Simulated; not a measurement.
# How NaF (Villiaumite, Fm-3m) expands on warming

Wanted: α(T), C_P(T) and B(T) of NaF (Villiaumite) in the quasi-harmonic approximation.

Experimental results on record:
- volume expansion coefficient 95.1 1e-6/K and heat capacity C_P per formula unit 46.9 J/mol/K near room temperature (given in “High-Throughput Prediction of Finite-Temperature Properties using the Quasi-Harmonic Approximation”, 2016, arXiv:1603.06924)
- volume expansion coefficient 102.6 1e-6/K near room temperature (given in “Descriptors for thermal expansion in solids”, 2017, arXiv:1701.03966)

Program: an electronic-structure code. Level of theory: DFT PBEsol, scalar-relativistic, plane waves, PAW. Results are calculated unless marked as measured.

### Step 1. Starting point

The structure is cubic, space group Fm-3m (No. 225). The conventional cell has a = 4.640 Å, b = 4.640 Å, c = 4.640 Å, α = 90.00°, β = 90.00°, γ = 90.00°. Na has 6 F at 2.32 Å nearest. Nearest to F lie 6 Na at 2.32 Å. Farther neighbours and most contacts between anions are not listed.

### Step 2. Probe on a coarse mesh

A cheap single point shows whether the cell is a metal or an insulator and how far it is from rest; that sets the k-mesh and the occupations of what follows.

input.yaml reads:

```yaml
crystal:
  lattice:
    - [0.0, 2.32, 2.32]
    - [2.32, 0.0, 2.32]
    - [2.32, 2.32, 0.0]
  atoms:
    - { symbol: Na, position: [0.0, 0.0, 0.0] }
    - { symbol: F, position: [0.5, 0.5, 0.5] }
kpoints:
  mp_grid: { grid: [6, 6, 6] }
hamiltonian:
  xc: pbesol
scf:
  occupations: { method: gaussian, width: 0.1 }
  lower_state_search: "off"
output:
  forces: true
  stress: true
  eigenvalues: true
```

Run with:

```
$ dft run input.yaml --threads 8 --pin off --max-ram 16384MiB --backend cpu --events-out ev --progress --plain --runs-dir out
```

Numbers of over 12 decimals in the logs are rounded to 6 here.

Log:

```text
Engine: dft, aarch64-unknown-linux-gnu
Pseudopotentials: kind: paw
Pseudopotential: Na, paw, valence charge 9, recommended cutoff 420 eV (normal), Na.paw
Pseudopotential: F, paw, valence charge 7, recommended cutoff 420 eV (normal), F.paw
Functional definition: PBEsol
  exchange = pbesol_x
  correlation = pbesol_c
Crystal: 2 atoms, lattice volume = 24.974 Å³
Basis set: ecut = 420 eV, 531 PW (Γ), exchange–correlation on 48×48×48 points (8 copies of the dense FFT grid, shifted against one another)
Bands: 12, of which v1, the nominal top of the filled ones, is band 8 counted from 1 (7 counted from 0)
Symmetry: 48 space group operations
Space group: Fm-3m (ITA 225), of the structure as read, at distance tolerance 2.9e-5 Å
k-points: 16 of 216
Non-local potential: Na, projectors of the file, l = 0: 3, l = 1: 2, l = 2: 1
Non-local potential: F, projectors of the file, l = 0: 2, l = 1: 2, l = 2: 1
PAW form: soft (Blöchl's): semilocal exchange-correlation on the pseudo side does not see the compensation charge
PAW frozen core: Na, regenerated for the run's functional, and the local potential with it (the file was generated under x = pbe(κ = 0.804, μ = 0.219515), c = pbe(β = 0.066725))
PAW frozen core: F, regenerated for the run's functional, and the local potential with it (the file was generated under x = pbe(κ = 0.804, μ = 0.219515), c = pbe(β = 0.066725))
PAW one-centre angular grid: Na, 110 points (default); XC on 64 Gauss nodes
PAW one-centre angular grid: F, 110 points (default); XC on 64 Gauss nodes
Initial density: superposition of atomic densities (neutral atoms: chi_scale 0, normalization atom), corrected by the library's trained network
Initial wavefunctions: pseudopotential atomic-orbital guess
Functional: x = pbesol(κ = 0.804, μ = 0.123457), c = pbesol(β = 0.046)
SCF iter   1: F=—  HF=-2278.929441 eV  |F-HF|=—  |Δ(HF+E_count)|=         —  Δρ=1.16e-2  dr2=2.03e-2  ethr=1.77e-3  ⟨swp⟩=5.0  Hψ=1041  notcnv=0
preconditioner: auto → none  [insulator: Δε(μ)=6.003 eV  Ē_g=26.064 eV  σ=0.100 eV  W_gap=1.00  n_scr=8 (ndim 8)  ℏωp=27.8 eV  f_vac=0.108  D(μ)=0.00/eV (n_scr^D=0)  ε∞_Penn≈2.1]
SCF iter   2: F=—  HF=-2278.923249 eV  |F-HF|=—  |Δ(HF+E_count)|=   6.19e-3  Δρ=5.09e-3  dr2=3.60e-3  ethr=1.27e-4  ⟨swp⟩=2.0  Hψ=430  notcnv=0
SCF iter   3: F=—  HF=-2278.922148 eV  |F-HF|=—  |Δ(HF+E_count)|=   1.10e-3  Δρ=4.67e-4  dr2=3.42e-5  ethr=2.25e-5  ⟨swp⟩=2.0  Hψ=240  notcnv=0
SCF iter   4: F=—  HF=-2278.922166 eV  |F-HF|=—  |Δ(HF+E_count)|=   1.90e-5  Δρ=1.05e-4  dr2=6.29e-7  ethr=2.14e-7  ⟨swp⟩=2.0  Hψ=320  notcnv=0
SCF iter   5: F=—  HF=-2278.922170 eV  |F-HF|=—  |Δ(HF+E_count)|=   3.03e-6  Δρ=4.77e-5  dr2=3.80e-7  ethr=3.93e-9  ⟨swp⟩=2.0  Hψ=302  notcnv=0
SCF iter   6: F=-2278.922169 eV  HF=-2278.922169 eV  |F-HF|=3.85e-9  |Δ(HF+E_count)|=   8.55e-8  Δρ=6.31e-6  dr2=6.44e-9  ethr=6.25e-10  ⟨swp⟩=3.0  Hψ=664  notcnv=0
SCF 1 converged in 6 iterations: F = -2278.922169 eV  dr2 = 6.44e-9
  greatest PAW one-centre occupation: 0.999 electrons in one spin orbital (limit 2), on the Na atom at site 0 (counted from 0), in its partial waves of l = 0
SCF converged after 6 iterations
Free energy (F): -2278.922169 eV
Harris-Foulkes:  -2278.922169 eV  (|F-HF|=3.85e-9)
Internal energy: -2278.922169 eV  (E = F + TS)
E sigma→0 (E₀):  -2278.922169 eV
Fermi energy:    3.980171 eV
--- Per-component energies (eV) ---
  E_band       = -233.585060
  E_kinetic    = 328.395921
  E_local      = -1693.662176  (includes V_loc(G=0)·N_el)
  E_nonlocal   = 189.809952
  E_hartree    = 599.426501
  E_xc         = -118.070136
  E_vxc        = -152.421676  (∫ρ·V_xc dr)
  E_paw        = -447.010448  (= ΣΔE_a)
  E_vpaw       = -104.564954  (= ΣTr[D̂ρ^β])
  E_aug_tail   = 0.001981  (compensation charges beyond the density's cutoff)
  E_ewald      = -1137.910901
  E_core_change = 0.097136  (= ΣΔE_core)
  E_smearing   = -0.000000  (= −TS)
  E_closure    = -0.000000  (closes the sum)
  Σ components = -2278.922169   (vs F -2278.922169, Δ=0.00e0)
--- Forces (eV/Å), atoms counted from 1 ---
  atom   1  Na    -0.00000000    -0.00000000    -0.00000000
  atom   2  F      0.00000000    -0.00000000     0.00000000
  max |Σ_I F_I| component: 2.95e-29 eV/Å
--- Stress (GPa, compression-positive) ---
       -0.338208       0.000000       0.000000
        0.000000      -0.338208       0.000000
        0.000000      -0.000000      -0.338208
  P = ⅓ Tr σ = -0.3382 GPa (-3.382 kbar)
--- Band table (eV; the first three rows and the last of 16) ---
  k-point 0: bands = [... 4 lower, -17.8846, 0.8984, 0.8984, 0.8984, 7.0601, 19.7041, 19.7041, 19.7041]
  k-point 1: bands = [... 4 lower, -17.5750, 0.4075, 0.8338, 0.8338, 7.9882, 17.1931, 20.1061, 20.1061]
  k-point 2: bands = [... 4 lower, -17.2533, -0.3726, 0.7066, 0.7066, 9.9622, 14.6948, 20.7377, 20.7377]
  k-point 15: bands = [... 4 lower, -17.4995, -0.1956, 0.2434, 0.3652, 13.8819, 13.9465, 15.3895, 18.4807]
```

Wall time 0.22 s (8 threads of Arm Neoverse V2, shared host); peak memory 0.25 GiB; 0.67 s of CPU time.

Reading the cycles: dr2 is the Hartree energy of the density residual (eV), the measure of convergence; HF is the Harris–Foulkes estimate of the energy, which meets the free energy F at convergence.

A gap read on the k-mesh alone can miss the band edges.

This step gave:

| Quantity | Value |
| --- | --- |
| pressure | -0.3382 GPa |
| gap on the k-mesh | 6.162 eV |
| volume per atom | 12.49 Å³/atom |

The start is under -0.34 GPa at this level and looks like an insulator or semiconductor on this mesh.

### Step 3. Finding the static equilibrium

The vibrations must be taken about the equilibrium of this functional, not about the starting cell, so the structure is relaxed.

input.yaml, the sections that differ from step 2:

```yaml
kpoints:
  mp_grid: { grid: [8, 8, 8] }
scf:
  occupations: { method: gaussian, width: 0.02 }
  lower_state_search: "off"
output:
  forces: true
  stress: true
  eigenvalues: true
  write_density: true
  write_potential: true
  elf: true
  volumetric_format: npy
relax:
  adjacent_minimum: "off"
  f_tol: 0.005
  max_steps: 80
  cell: { stress_tol: 0.05 }
# crystal, hamiltonian: as in step 2
```

Log:

```text
[...]
Crystal: 2 atoms, lattice volume = 24.974 Å³
Basis set: ecut = 420 eV, 531 PW (Γ), exchange–correlation on 48×48×48 points (8 copies of the dense FFT grid, shifted against one another)
Bands: 12, of which v1, the nominal top of the filled ones, is band 8 counted from 1 (7 counted from 0)
Symmetry: 48 space group operations
[...]
k-points: 29 of 512
[...]
SCF iter   1: F=—  HF=-2278.929262 eV  |F-HF|=—  |Δ(HF+E_count)|=         —  Δρ=1.15e-2  dr2=2.02e-2  ethr=1.77e-3  ⟨swp⟩=5.9  Hψ=1940  notcnv=0
[...]
SCF iter   6: F=-2278.921976 eV  HF=-2278.921976 eV  |F-HF|=5.30e-9  |Δ(HF+E_count)|=   8.28e-8  Δρ=6.99e-6  dr2=8.22e-9  ethr=6.25e-10  ⟨swp⟩=5.0  Hψ=1871  notcnv=0
SCF 1 converged in 6 iterations: F = -2278.921976 eV  dr2 = 8.22e-9
[...]
relax step   1: F+E_penalty+E_count = -2278.92197618 eV  Δ(F+E_penalty+E_count) = +0.000e0 eV  max|allowed force component| = 1.913e-29 eV/Å  Δτ_max = 0.0000 Å  P = -0.340 GPa  Ω = 24.974 Å³  (6 SCF iters, dr2 threshold 1.00e-7 eV, accepted)
Crystal: 2 atoms, lattice volume = 24.913 Å³
[...]
iter 1 solved again at ethr=7.63e-8 eV; its pass at ethr=3.10e-3 eV (dr2=1.22e-5 eV) is discarded
[...]
SCF iter   4: F=-2278.922280 eV  HF=-2278.922280 eV  |F-HF|=4.66e-9  |Δ(HF+E_count)|=   7.84e-8  Δρ=1.61e-5  dr2=3.38e-8  ethr=1.25e-9  ⟨swp⟩=7.9  Hψ=2216  notcnv=0
SCF 2 converged in 4 iterations: F = -2278.922280 eV  dr2 = 3.38e-8
relax step   2: F+E_penalty+E_count = -2278.92227978 eV  Δ(F+E_penalty+E_count) = -3.036e-4 eV  max|allowed force component| = 9.351e-30 eV/Å  Δτ_max = 0.0000 Å  P = -0.208 GPa  Ω = 24.913 Å³  energy of the carried Pulay correction = +1.983e-4 eV  (4 SCF iters, dr2 threshold 2.00e-7 eV, accepted)
Crystal: 2 atoms, lattice volume = 24.816 Å³
[...]
SCF iter   4: F=-2278.922653 eV  HF=-2278.922653 eV  |F-HF|=1.27e-8  |Δ(HF+E_count)|=   1.59e-7  Δρ=2.77e-5  dr2=1.06e-7  ethr=6.77e-10  ⟨swp⟩=5.9  Hψ=1818  notcnv=0
SCF 3 converged in 4 iterations: F = -2278.922653 eV  dr2 = 1.06e-7
relax step   3: F+E_penalty+E_count = -2278.92265323 eV  Δ(F+E_penalty+E_count) = -3.734e-4 eV  max|allowed force component| = 1.053e-29 eV/Å  Δτ_max = 0.0000 Å  P = +0.002 GPa  Ω = 24.816 Å³  energy of the carried Pulay correction = +5.099e-4 eV  (4 SCF iters, dr2 threshold 1.08e-7 eV, accepted)
[...]
SCF iter   1: F=—  HF=-2278.922363 eV  |F-HF|=—  |Δ(HF+E_count)|=         —  Δρ=2.75e-5  dr2=8.76e-8  ethr=4.07e-7  ⟨swp⟩=2.7  Hψ=2817  notcnv=0
eigensolver tolerance schedule: the retry pair's looser diagonalisation over-reported the residual by 741.74 of it (diagonalisation noise at 0.11 of the residual, at the tolerance the schedule requests for it); recorded, not acted on — ethr = c·dr2/N_el stays at c = 1.0e-1
[...]
SCF iter   2: F=—  HF=-2278.922375 eV  |F-HF|=—  |Δ(HF+E_count)|=   1.22e-5  Δρ=1.47e-5  dr2=2.52e-8  ethr=5.47e-10  ⟨swp⟩=2.0  Hψ=580  notcnv=0
[...]
SCF iter   6: F=-2278.922375 eV  HF=-2278.922375 eV  |F-HF|=1.27e-11  |Δ(HF+E_count)|=  2.23e-11  Δρ=3.76e-7  dr2=1.81e-11  ethr=1.00e-12  ⟨swp⟩=3.7  Hψ=1475  notcnv=0
SCF 4 converged in 6 iterations: F = -2278.922375 eV  dr2 = 1.81e-11
relax step   4: F+E_penalty+E_count = -2278.92237499 eV  Δ(F+E_penalty+E_count) = +2.782e-4 eV  max|allowed force component| = 8.562e-30 eV/Å  Δτ_max = 0.0000 Å  P = -0.036 GPa  Ω = 24.816 Å³  stress off target by 3.60e-2 GPa  SCF on the basis re-selected at this cell (its energy is not comparable with the rows above)  (6 SCF iters)
basis re-selected at this cell: Δ(F+E_penalty+E_count) = +2.782e-4 eV, ΔP = -0.038 GPa vs the last step (what re-selecting the basis moved, of the pressure what is left beyond the Pulay correction that the steps carried, after the strain that the cell walked since its last selection, with what the two solves' SCF thresholds leave and, on support functions, any second-order correction that the steps lacked; it is no m [...]
SCF converged after 6 iterations
Free energy (F): -2278.922375 eV
[...]
Internal energy: -2278.922375 eV  (E = F + TS)
E sigma→0 (E₀):  -2278.922375 eV
Fermi energy:    4.042256 eV
[...]
--- Stress (GPa, compression-positive) ---
       -0.036042      -0.000000      -0.000000
       -0.000000      -0.036042       0.000000
       -0.000000       0.000000      -0.036042
  P = ⅓ Tr σ = -0.0360 GPa (-0.360 kbar)
--- Band table (eV; the first three rows and the last of 29) ---
  k-point 0: bands = [... 4 lower, -17.8193, 0.9449, 0.9449, 0.9449, 7.1396, 19.7947, 19.7947, 19.7947]
  k-point 1: bands = [... 4 lower, -17.6106, 0.6434, 0.9065, 0.9065, 7.6894, 18.0231, 20.0355, 20.0355]
  k-point 2: bands = [... 4 lower, -17.3360, 0.0320, 0.8148, 0.8148, 9.0091, 15.9338, 20.5707, 20.5707]
  k-point 28: bands = [... 4 lower, -17.3737, 0.0550, 0.0550, 0.3650, 14.0004, 14.0004, 16.1243, 17.7526]
--- Relaxed structure (3 steps of the walk, 3 accepted, 1 SCFs on fresh bases) ---
  F+E_penalty+E_count = -2278.92237499 eV   max|allowed force component| = 8.562e-30 eV/Å   (the final SCF, on the basis selected at the relaxed cell)
  cell:  # Å, volume = 24.8165 Å³
    - [0, 2.315101, 2.315101]
    - [2.315101, 0, 2.315101]
    - [2.315101, 2.315101, 0]
  atoms:
    - { symbol: Na, position: [0, 0, 0] }
    - { symbol: F, position: [0.5, 0.5, 0.5] }
```

Run time: 0.78 s. Hardware: 8 threads; peak memory 0.29 GiB.

The steps of the relaxation:

| step | energy less that of the first step (eV) | largest force component (eV/Å) | pressure (GPa) | volume (Å³) |
| --- | --- | --- | --- | --- |
| 1 | 0.0000 | 0.0000 | -0.34 | 24.97 |
| 2 | -0.0003 | 0.0000 | -0.21 | 24.91 |
| 3 | -0.0007 | 0.0000 | 0.00 | 24.82 |
| 4* | -0.0004 | 0.0000 | -0.04 | 24.82 |

Relaxation steps marked * repeat the geometry before them on a plane-wave basis chosen anew for their cell, so energy and pressure can jump there.

Forces are held to the 48 operations that the run works with; a distortion that breaks them can't arise in this run.

| conventional cell, symmetrised | before | after | change |
| --- | --- | --- | --- |
| a (Å) | 4.640 | 4.630 | -0.2 % |
| b (Å) | 4.640 | 4.630 | -0.2 % |
| c (Å) | 4.640 | 4.630 | -0.2 % |
| volume (Å³/atom) | 12.49 | 12.41 | -0.6 % |

The relaxed structure:

```cif
data_structure
_symmetry_space_group_name_H-M 'P 1'
_symmetry_Int_Tables_number 1
_cell_length_a 3.2740
_cell_length_b 3.2740
_cell_length_c 3.2740
_cell_angle_alpha 60.000
_cell_angle_beta 60.000
_cell_angle_gamma 60.000
_cell_volume 24.82
loop_
_atom_site_label
_atom_site_type_symbol
_atom_site_fract_x
_atom_site_fract_y
_atom_site_fract_z
_atom_site_occupancy
Na1 Na 0.00000 0.00000 0.00000 1
F2 F 0.50000 0.50000 0.50000 1
```

This step gave:

```yaml
pressure: -0.03604 GPa
gap_on_the_k_mesh: 6.195 eV
volume_per_atom: 12.41 Å³/atom
```

Valence density in the ac plane of the conventional cell at fractional y = 0.000, with atoms of Na and F within 0.2 Å of it. It is the smooth field of the valence electrons, not physical close to the nuclei.

Ten even steps from '_' (0 e/Å³) to '@' (18 e/Å³), each cell a mean:
```
##--______..--++::______..++
..__________....__________..
____________________________
____________________________
____________________________
::..________--==..________::
**::______..##@@==______..++
++::______..++##--______..--
..__________....__________..
____________________________
____________________________
____________________________
==..________::::..________--
@@==______..++**::______..##
```
Columns run along a (4.6 Å), rows up along c (4.6 Å), edges of the conventional cell, whose origin can differ from the input's. Atoms in or near the plane, at fractional coordinates: Na at (0.00, 0.00), Na at (0.50, 0.50), F at (0.50, 0.00), F at (0.00, 0.50).

Electrostatic potential energy in the ac plane of the conventional cell at fractional y = 0.000, with atoms of Na and F within 0.2 Å of it. With pseudopotentials it is smooth inside the atoms' cores, unlike the true potential.

Ten even steps from '_' (-61 eV) to '@' (8 eV), each cell a mean:
```
__--%%@@@@##----==@@@@@@**..
++##@@@@@@@@##**%%@@@@@@%%**
@@@@@@@@@@@@@@@@@@@@@@@@@@@@
@@@@@@@@@@@@@@@@@@@@@@@@@@@@
%%@@@@@@@@@@%%%%%%@@@@@@@@@@
==**@@@@@@##--::++%%@@@@%%==
--==%%@@@@++____::%%@@@@**--
--==@@@@@@**..__--%%@@@@##--
**%%@@@@@@%%**++##@@@@@@@@##
@@@@@@@@@@@@@@@@@@@@@@@@@@@@
@@@@@@@@@@@@@@@@@@@@@@@@@@@@
%%%%@@@@@@@@@@%%@@@@@@@@@@%%
::++%%@@@@%%====**@@@@@@##--
__::%%@@@@**----==%%@@@@++__
```
Columns run along a (4.6 Å; values clipped at the 3rd and 97th percentile), rows up along c (4.6 Å), edges of the conventional cell, whose origin can differ from the input's. Atoms in or near the plane, at fractional coordinates: Na at (0.00, 0.00), Na at (0.50, 0.50), F at (0.50, 0.00), F at (0.00, 0.50).

ELF in the ac plane of the conventional cell at fractional y = 0.000, with atoms of Na and F within 0.2 Å of it. It is the smooth field of the valence electrons, not physical close to the nuclei.

Ten even steps from '_' (0.01) to '@' (0.80), each cell a mean:
```
++##--__**@@@@%%@@@@::..****
**++..__++%%@@@@@@##::__--**
..______::++****++--______..
--::..__________________::::
@@%%++..__..--==::____--##@@
@@@@%%::__++##**##::__++@@@@
**@@@@--..**++--**==__**@@%%
%%@@@@::..****++##--__**@@@@
@@@@##::__--****++..__++%%@@
**++--______....______::++**
__________::::--::..________
==::____--##@@@@%%++..__..--
**##::__++@@@@@@@@%%::__++##
--**==__**@@%%**@@@@--..**++
```
Columns run along a (4.6 Å), rows up along c (4.6 Å), edges of the conventional cell, whose origin can differ from the input's. Atoms in or near the plane, at fractional coordinates: Na at (0.00, 0.00), Na at (0.50, 0.50), F at (0.50, 0.00), F at (0.00, 0.50).

(Continued in part 2 of 4.)

[Logs are printed without paths, hosts, clocks, repeated set-up lines and the standing remarks that a program may print on its own settings, such as how far it seeks lower states.]

[Hosts, paths, dates, database ids (printed as entryN), source tags and the programs' standing remarks are cut or masked in the printed files.]

[A step with changed settings may run another functional than the one named; its input shows which.]
